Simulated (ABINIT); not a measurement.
# BP (P6_3mc): G0W0 in ABINIT against the plane-wave cutoff, part 2 of 2

Wanted: the cheapest plane-wave cutoff that holds the gap of BP (P6_3mc).

ABINIT 10.8.3; LDA and many-body steps on it, plane waves. Known limits of the many-body steps: not at the basis limit; coarse k mesh.

So far. Step 5 (Empty states on the mesh, 3×3×2 mesh, 38 bands): On this mesh the gap is 0.925 eV. Step 6 (Screening, 3×3×2 mesh, 34 bands, screening to 106.1 eV): Local fields lower ε∞ by 10 %. On a Γ-centred mesh this coarse the value itself is usually too large, while a short band sum pulls it down.

### 8. Screening, 3×3×2 mesh, 34 bands, screening to 106.1 eV

This step: RPA screening on LDA, plane waves, norm-conserving pseudopotentials.

Contents of run.abi:

```
acell 3*1.0 Angstrom
rprim 
  3.188315636131 0.000000000018 0.000000000000
  -1.594157818081 2.761162336164 0.000000000000
  0.000000000000 0.000000000000 5.290073530000
ntypat 2
znucl 5 15
natom 4
typat 1 1 2 2
xred 
  0.666666666667 0.333333333333 0.500407340000
  0.333333333333 0.666666666667 0.000407340000
  0.666666666667 0.333333333333 0.874592660000
  0.333333333333 0.666666666667 0.374592660000
pp_dirpath "pseudos"
pseudos "B.upf, P.upf"
ecut 27
ngkpt 3 3 2
nshiftk 1
shiftk 0 0 0
kptopt 1
chksymbreak 0
istwfk *1
occopt 1
irdwfk 1
optdriver 3
nband 34
ecuteps 3.9
inclvkb 2
awtr 1
symchi 1
indata_prefix "in"
outdata_prefix "out"
tmpdata_prefix "tmp"
```

Started as:

```
> OMP_NUM_THREADS=1 mpirun -n 4 abinit run.abi > log
```

Numbers of over 12 decimals in the logs are rounded to 6 here.

What it wrote:

```text
.Version 10.8.3 of ABINIT. v10.8.2 released Aug 2026.

 Symmetries : space group P6_3 m c (#186); Bravais hP (primitive hexag.)
[... echo of the input left out ...]
== DATASET  1 ==================================================================
-   mpi_nproc: 4, omp_nthreads: 1 (-1 if OMP is not activated)

--- !DatasetInfo
iteration_state: {dtset: 1, }
dimensions: {natom: 4, nkpt: 6, mband: 34, nsppol: 1, nspinor: 1, nspden: 1, mpw: 2118, }
cutoff_energies: {ecut:  27.0, pawecutdg:  -1.0, }
electrons: {nelect:   1.60000000E+01, charge:   0.00000000E+00, occopt:   1.00000000E+00, tsmear:   1.00000000E-02, }

 SCREENING: Calculation of the susceptibility and dielectric matrices

 Based on a program developped by R.W. Godby, V. Olevano, G. Onida, and L. Reining.
 Incorporated in ABINIT by V. Olevano, G.-M. Rignanese, and M. Torrent.
.Using double precision arithmetic ; gwpc =  8

[... cell and pseudopotentials left out ...]
--------------------------------------------------------------------------------

 ==== K-mesh for the wavefunctions ====
 Number of points in the irreducible wedge :     6
[... list of points left out ...]
 Together with 12 symmetry operations and time-reversal symmetry
 yields    18 points in the full Brillouin Zone.

 ==== Q-mesh for the screening function ====
 Number of points in the irreducible wedge :     6
[... list of points left out ...]
 Together with 12 symmetry operations and time-reversal symmetry
 yields    18 points in the full Brillouin Zone.

 setmesh: FFT mesh size selected  =    18x   18x   36
          total number of points  =        11664

 vcoul_init : cutoff-mode = AUXILIARY_FUNCTION
 q-points for optical limit:   1
     1)      0.000010    0.000020    0.000030

- screening: taking advantage of time-reversal symmetry
- Maximum band index for partially occupied states nbvw = 8
- Remaining bands to be divided among processors   nbcw = 26
- Number of bands treated by each node ~6

 Number of electrons calculated from density =   16.0000; Expected =   16.0000
 average of density, n =  0.050911
 r_s =    1.6738
 omega_plasma =   21.7651 [eV]

 calculating chi0 at frequencies [eV] :
  1    0.000000E+00    0.000000E+00
  2    0.000000E+00    2.176506E+01

--------------------------------------------------------------------------------
  q-point number  1        q = ( 0.000000, 0.000000, 0.000000) [r.l.u.]
--------------------------------------------------------------------------------
[... chi0 elements left out ...]
 For q-point:  0.000010 0.000020 0.000030
  dielectric constant =  12.9095
  dielectric constant without local fields =  14.2971

  Average fulfillment of the sum rule on Im[epsilon] for q-point    1 :     52.57  [%]
[... wings left out ...]
  q-point number  2        q = ( 0.333333, 0.000000, 0.000000) [r.l.u.]
--------------------------------------------------------------------------------
[... chi0 elements left out ...]
  Average fulfillment of the sum rule on Im[epsilon] for q-point    2 :     64.02  [%]

 [... 4 further q-points ...]
```

The job ended after 2.8 s (4 MPI ranks of Arm Neoverse V2, shared host; peak memory 0.08 GiB).

This step gave:

```
ε∞ with local fields, on this mesh, along the program's q direction : 12.91
the same without local fields                                       : 14.30
plasma frequency                                                    : 21.77 eV
plane waves in the screening matrix                                 : 123
```

### 9. 27 Ha

The self-energy is evaluated for the states that the input lists, and the levels follow from it, in one-shot runs by the linearised quasiparticle equation.

This step: G0W0 on LDA, plane waves, norm-conserving pseudopotentials.

Changes to run.abi since step 8:

```diff
@@ -25,8 +25,17 @@
 irdwfk 1
-optdriver 3
+optdriver 4
 nband 34
+gwcalctyp 0
+ecutsigx 27
+symsigma 1
+nkptgw 2
+kptgw 
+  0.0000000000 0.0000000000 0.0000000000
+  0.3333333333 0.3333333333 0.0000000000
+bdgw 
+  7 10
+  6 11
 ecuteps 3.9
-inclvkb 2
-awtr 1
-symchi 1
+irdscr 1
+ppmodel 1
 indata_prefix "in"
```

What it wrote:

```text
.Version 10.8.3 of ABINIT. v10.8.2 released Aug 2026.

 Symmetries : space group P6_3 m c (#186); Bravais hP (primitive hexag.)
[... echo of the input left out ...]
== DATASET  1 ==================================================================
-   mpi_nproc: 4, omp_nthreads: 1 (-1 if OMP is not activated)

--- !DatasetInfo
iteration_state: {dtset: 1, }
dimensions: {natom: 4, nkpt: 6, mband: 34, nsppol: 1, nspinor: 1, nspden: 1, mpw: 2118, }
cutoff_energies: {ecut:  27.0, pawecutdg:  -1.0, }
electrons: {nelect:   1.60000000E+01, charge:   0.00000000E+00, occopt:   1.00000000E+00, tsmear:   1.00000000E-02, }

 SIGMA: Calculation of the GW corrections

 Based on a program developped by R.W. Godby, V. Olevano, G. Onida, and L. Reining.
 Incorporated in ABINIT by V. Olevano, G.-M. Rignanese, and M. Torrent.
.Using double precision arithmetic ; gwpc =  8

[... cell and pseudopotentials left out ...]
--------------------------------------------------------------------------------

 ==== K-mesh for the wavefunctions ====
 Number of points in the irreducible wedge :     6
[... list of points left out ...]
 Together with 12 symmetry operations and time-reversal symmetry
 yields    18 points in the full Brillouin Zone.

 ==== Q-mesh for screening function ====
 Number of points in the irreducible wedge :     6
[... list of points left out ...]
 Together with 12 symmetry operations and time-reversal symmetry
 yields    18 points in the full Brillouin Zone.

 vcoul_init : cutoff-mode = AUXILIARY_FUNCTION
 q-points for optical limit:   1
     1)      0.000010    0.000020    0.000030
 setmesh: FFT mesh size selected  =    25x   25x   48
          total number of points  =        30000

 Number of electrons calculated from density =   16.0000; Expected =   16.0000
[...]
number of omega for Sigma on real axis              0
 max omega for Sigma on real axis  [eV]           0.00
 zcut for avoiding poles [eV]                     0.10

 EPSILON^-1 parameters (SCR file):
 dimension of the eps^-1 matrix on file            123
 dimension of the eps^-1 matrix used               123
 number of plane-waves for wavefunctions          2081
 number of bands                                    34
 number of q-points in IBZ                           6
 number of frequencies                               2
 number of real frequencies                          1
 number of imag frequencies                          1

 matrix elements of self-energy operator (all in [eV])

 Perturbative Calculation

--- !SelfEnergy_ee
iteration_state: {dtset: 1, }
kpoint     : [   0.000,    0.000,    0.000, ]
spin       : 1
KS_gap     :    2.727
QP_gap     :    3.566
Delta_QP_KS:    0.839
data: !SigmaeeData |
     Band     E0 <VxcDFT>   SigX SigC(E0)      Z dSigC/dE  Sig(E)    E-E0       E
        7   7.610 -13.384 -15.356   2.332   0.801  -0.249 -13.096   0.289   7.898
        8   7.610 -13.384 -15.356   2.332   0.801  -0.249 -13.096   0.289   7.898
        9  10.336 -11.840  -6.799  -3.640   0.805  -0.242 -10.712   1.128  11.464
[...]
--- !SelfEnergy_ee
iteration_state: {dtset: 1, }
kpoint     : [   0.333,    0.333,    0.000, ]
spin       : 1
KS_gap     :    5.738
QP_gap     :    6.696
Delta_QP_KS:    0.958
data: !SigmaeeData |
     Band     E0 <VxcDFT>   SigX SigC(E0)      Z dSigC/dE  Sig(E)    E-E0       E
[...]
10  14.884 -12.469  -5.828  -4.807   0.782  -0.278 -11.034   1.434  16.318
       11  14.884 -12.469  -5.828  -4.807   0.782  -0.278 -11.034   1.434  16.318

== END DATASET(S) ==============================================================
================================================================================

 -outvars: echo values of variables after computation  --------
           etotal      0.0000000000E+00
            nband          34
             nkpt           6
          spgroup         186
 [... the other variables as echoed above ...]

 Calculation completed.
```

It took 2.4 s on 4 MPI ranks; peak memory 0.08 GiB; 9 s of CPU time.

Numbers from this step:

* G0W0 gap on the points computed: 1.601 eV
* starting gap on the mesh: 0.9206 eV
* k of the valence top: 0, 0, 0
* k of the conduction bottom: 0.3333, 0.3333, 0
* Z at the valence top: 0.801
* Z at the conduction bottom: 0.821
* least direct G0W0 gap on the computed points: 3.566 eV

The gap on the mesh goes from 0.92 eV to 1.60 eV, a correction of +0.68 eV.

### 10. Screening, 3×3×2 mesh, 34 bands, screening to 106.1 eV

This step: RPA screening on LDA, plane waves, norm-conserving pseudopotentials.

Changes to run.abi since step 9:

```diff
@@ -16,3 +16,3 @@
 pseudos "B.upf, P.upf"
-ecut 27
+ecut 34
 ngkpt 3 3 2
@@ -25,17 +25,8 @@
 irdwfk 1
-optdriver 4
+optdriver 3
 nband 34
-gwcalctyp 0
-ecutsigx 27
-symsigma 1
-nkptgw 2
-kptgw 
-  0.0000000000 0.0000000000 0.0000000000
-  0.3333333333 0.3333333333 0.0000000000
-bdgw 
-  7 10
-  6 11
 ecuteps 3.9
-irdscr 1
-ppmodel 1
+inclvkb 2
+awtr 1
+symchi 1
 indata_prefix "in"
```

What it wrote:

```text
.Version 10.8.3 of ABINIT. v10.8.2 released Aug 2026.

 Symmetries : space group P6_3 m c (#186); Bravais hP (primitive hexag.)
[... echo of the input left out ...]
== DATASET  1 ==================================================================
-   mpi_nproc: 4, omp_nthreads: 1 (-1 if OMP is not activated)

--- !DatasetInfo
iteration_state: {dtset: 1, }
dimensions: {natom: 4, nkpt: 6, mband: 34, nsppol: 1, nspinor: 1, nspden: 1, mpw: 2994, }
cutoff_energies: {ecut:  34.0, pawecutdg:  -1.0, }
[...]
--------------------------------------------------------------------------------
[... chi0 elements left out ...]
 For q-point:  0.000010 0.000020 0.000030
  dielectric constant =  12.8906
  dielectric constant without local fields =  14.2754

  Average fulfillment of the sum rule on Im[epsilon] for q-point    1 :     52.56  [%]
[... wings left out ...]
  q-point number  2        q = ( 0.333333, 0.000000, 0.000000) [r.l.u.]
--------------------------------------------------------------------------------
[... chi0 elements left out ...]
  Average fulfillment of the sum rule on Im[epsilon] for q-point    2 :     64.01  [%]

 [... 4 further q-points ...]
```

Elapsed: 3.2 s, on 4 MPI ranks; peak memory 0.36 GiB.

This step gave:

```yaml
eps_infinity_with_local_fields_on_this_mesh_along_the_program_s_q_direction: 12.89
the_same_without_local_fields: 14.28
plasma_frequency: 21.77 eV
plane_waves_in_the_screening_matrix: 123
```

### 11. 34 Ha

This step: G0W0 on LDA, plane waves, norm-conserving pseudopotentials.

Changes to run.abi since step 10:

```diff
@@ -25,8 +25,17 @@
 irdwfk 1
-optdriver 3
+optdriver 4
 nband 34
+gwcalctyp 0
+ecutsigx 34
+symsigma 1
+nkptgw 2
+kptgw 
+  0.0000000000 0.0000000000 0.0000000000
+  0.3333333333 0.3333333333 0.0000000000
+bdgw 
+  7 10
+  6 11
 ecuteps 3.9
-inclvkb 2
-awtr 1
-symchi 1
+irdscr 1
+ppmodel 1
 indata_prefix "in"
```

What it wrote:

```text
.Version 10.8.3 of ABINIT. v10.8.2 released Aug 2026.

 Symmetries : space group P6_3 m c (#186); Bravais hP (primitive hexag.)
[... echo of the input left out ...]
== DATASET  1 ==================================================================
-   mpi_nproc: 4, omp_nthreads: 1 (-1 if OMP is not activated)

--- !DatasetInfo
iteration_state: {dtset: 1, }
dimensions: {natom: 4, nkpt: 6, mband: 34, nsppol: 1, nspinor: 1, nspden: 1, mpw: 2994, }
cutoff_energies: {ecut:  34.0, pawecutdg:  -1.0, }
[...]
Band     E0 <VxcDFT>   SigX SigC(E0)      Z dSigC/dE  Sig(E)    E-E0       E
[...]
10  14.875 -12.471  -5.829  -4.802   0.784  -0.276 -11.029   1.442  16.317
       11  14.875 -12.471  -5.829  -4.802   0.784  -0.276 -11.029   1.442  16.317

== END DATASET(S) ==============================================================
================================================================================

 -outvars: echo values of variables after computation  --------
           etotal      0.0000000000E+00
            nband          34
             nkpt           6
          spgroup         186
 [... the other variables as echoed above ...]

 Calculation completed.
```

Run time: 2.6 s. Hardware: 4 MPI ranks; peak memory 0.09 GiB; 9.7 s of CPU time.

This step gave:

```
G0W0 gap on the points computed              : 1.604 eV
starting gap on the mesh                     : 0.9250 eV
k of the valence top                         : 0, 0, 0
k of the conduction bottom                   : 0.3333, 0.3333, 0
least direct G0W0 gap on the computed points : 3.567 eV
```

Against the run before, the gap moves by +0.003 eV.

### 12. Screening, 3×3×2 mesh, 34 bands, screening to 106.1 eV

This step: RPA screening on LDA, plane waves, norm-conserving pseudopotentials.

Changes to run.abi since step 11:

```diff
@@ -16,3 +16,3 @@
 pseudos "B.upf, P.upf"
-ecut 34
+ecut 42
 ngkpt 3 3 2
@@ -25,17 +25,8 @@
 irdwfk 1
-optdriver 4
+optdriver 3
 nband 34
-gwcalctyp 0
-ecutsigx 34
-symsigma 1
-nkptgw 2
-kptgw 
-  0.0000000000 0.0000000000 0.0000000000
-  0.3333333333 0.3333333333 0.0000000000
-bdgw 
-  7 10
-  6 11
 ecuteps 3.9
-irdscr 1
-ppmodel 1
+inclvkb 2
+awtr 1
+symchi 1
 indata_prefix "in"
```

What it wrote:

```text
.Version 10.8.3 of ABINIT. v10.8.2 released Aug 2026.

 Symmetries : space group P6_3 m c (#186); Bravais hP (primitive hexag.)
[... echo of the input left out ...]
== DATASET  1 ==================================================================
-   mpi_nproc: 4, omp_nthreads: 1 (-1 if OMP is not activated)

--- !DatasetInfo
iteration_state: {dtset: 1, }
dimensions: {natom: 4, nkpt: 6, mband: 34, nsppol: 1, nspinor: 1, nspden: 1, mpw: 4101, }
cutoff_energies: {ecut:  42.0, pawecutdg:  -1.0, }
[...]
--------------------------------------------------------------------------------
[... chi0 elements left out ...]
 For q-point:  0.000010 0.000020 0.000030
  dielectric constant =  12.8883
  dielectric constant without local fields =  14.2729

  Average fulfillment of the sum rule on Im[epsilon] for q-point    1 :     52.56  [%]
[... wings left out ...]
  q-point number  2        q = ( 0.333333, 0.000000, 0.000000) [r.l.u.]
--------------------------------------------------------------------------------
[... chi0 elements left out ...]
  Average fulfillment of the sum rule on Im[epsilon] for q-point    2 :     64.01  [%]

 [... 4 further q-points ...]
```

The job ended after 3.4 s (4 MPI ranks; peak memory 0.46 GiB).

This step gave:

```
ε∞ with local fields, on this mesh, along the program's q direction : 12.89
the same without local fields                                       : 14.27
plasma frequency                                                    : 21.77 eV
plane waves in the screening matrix                                 : 123
```

### 13. 42 Ha

This step: G0W0 on LDA, plane waves, norm-conserving pseudopotentials.

Changes to run.abi since step 12:

```diff
@@ -25,8 +25,17 @@
 irdwfk 1
-optdriver 3
+optdriver 4
 nband 34
+gwcalctyp 0
+ecutsigx 42
+symsigma 1
+nkptgw 2
+kptgw 
+  0.0000000000 0.0000000000 0.0000000000
+  0.3333333333 0.3333333333 0.0000000000
+bdgw 
+  7 10
+  6 11
 ecuteps 3.9
-inclvkb 2
-awtr 1
-symchi 1
+irdscr 1
+ppmodel 1
 indata_prefix "in"
```

What it wrote:

```text
.Version 10.8.3 of ABINIT. v10.8.2 released Aug 2026.

 Symmetries : space group P6_3 m c (#186); Bravais hP (primitive hexag.)
[... echo of the input left out ...]
== DATASET  1 ==================================================================
-   mpi_nproc: 4, omp_nthreads: 1 (-1 if OMP is not activated)

--- !DatasetInfo
iteration_state: {dtset: 1, }
dimensions: {natom: 4, nkpt: 6, mband: 34, nsppol: 1, nspinor: 1, nspden: 1, mpw: 4101, }
cutoff_energies: {ecut:  42.0, pawecutdg:  -1.0, }
[...]
Band     E0 <VxcDFT>   SigX SigC(E0)      Z dSigC/dE  Sig(E)    E-E0       E
[...]
10  14.874 -12.471  -5.829  -4.809   0.783  -0.277 -11.035   1.436  16.310
       11  14.874 -12.471  -5.829  -4.809   0.783  -0.277 -11.035   1.436  16.310

== END DATASET(S) ==============================================================
================================================================================

 -outvars: echo values of variables after computation  --------
           etotal      0.0000000000E+00
            nband          34
             nkpt           6
          spgroup         186
 [... the other variables as echoed above ...]

 Calculation completed.
```

Elapsed: 2.7 s, on 4 MPI ranks; peak memory 0.12 GiB; 10 s of CPU time.

This step gave:

| Item | Value |
| --- | --- |
| G0W0 gap on the points computed | 1.605 eV |
| starting gap on the mesh | 0.9255 eV |
| k of the valence top | 0, 0, 0 |
| k of the conduction bottom | 0.3333, 0.3333, 0 |
| least direct G0W0 gap on the computed points | 3.567 eV |

Against the run before, the gap moves by +0.001 eV.

### 14. Side by side

Times are wall times on 4 MPI ranks of Arm Neoverse V2, shared host. The host was busy with other work, so they are no guide to cost. A run's time includes the screening step that it read.

```tsv
run	mesh	bands	screening cutoff (eV)	DFT gap (eV)	gap on the mesh (eV)	direct (eV)	ε∞ used	time
20 Ha	3×3×2	34	106.1	0.905	1.586	3.559	13.00	4.8 s
27 Ha	3×3×2	34	106.1	0.921	1.601	3.566	12.91	5.3 s
34 Ha	3×3×2	34	106.1	0.925	1.604	3.567	12.89	5.8 s
42 Ha	3×3×2	34	106.1	0.925	1.605	3.567	12.89	6.2 s
```

### 15. What came out

* 20 Ha: 1.586 eV
* 27 Ha: 1.601 eV
* 34 Ha: 1.604 eV
* 42 Ha: 1.605 eV
* known limits: not at the basis limit; coarse k mesh

What this shows: The setting moved: plane-wave cutoff. From 20 Ha to 42 Ha the gap moves by +0.02 eV. It holds to 0.03 eV from 20 Ha on. Bands and screening cutoff are coupled, so a series along one setting does not show full convergence. Bands and cutoff are finite, so the gap is not at the basis limit. The miss can reach some tenths of an eV and take either sign; the mesh is an error of its own. In the G0W0 runs levels were corrected at 2 k points alone, so a gap called «on the mesh» is the least over those, and an edge elsewhere would be missed. The 3×3×2 mesh is coarse for this cell, which bears on the long-range parts of exchange and screening.

[Paths, hosts, dates, memory and timing lines, banners, echoed tables and standing remarks are left out of the program output.]

[Logs are printed without paths, hosts, clocks, repeated set-up lines and the standing remarks that a program may print on its own settings, such as how far it seeks lower states.]

[Runs of the session that timed out or met a known fault of the program may be left out.]

[Hosts, paths, dates, database ids (printed as entryN), source tags and the programs' standing remarks are cut or masked in the printed files.]

[G0W0 gaps are taken among the corrected bands and points alone; a level outside them can change the order at an edge.]

[Where the unnamed code stands beside ABINIT at settings called matched, ABINIT's density can come from a denser mesh and the files from another edition; pairs whose starting gaps differed by over 0.03 eV were left out, so agreement reads better than it is.]
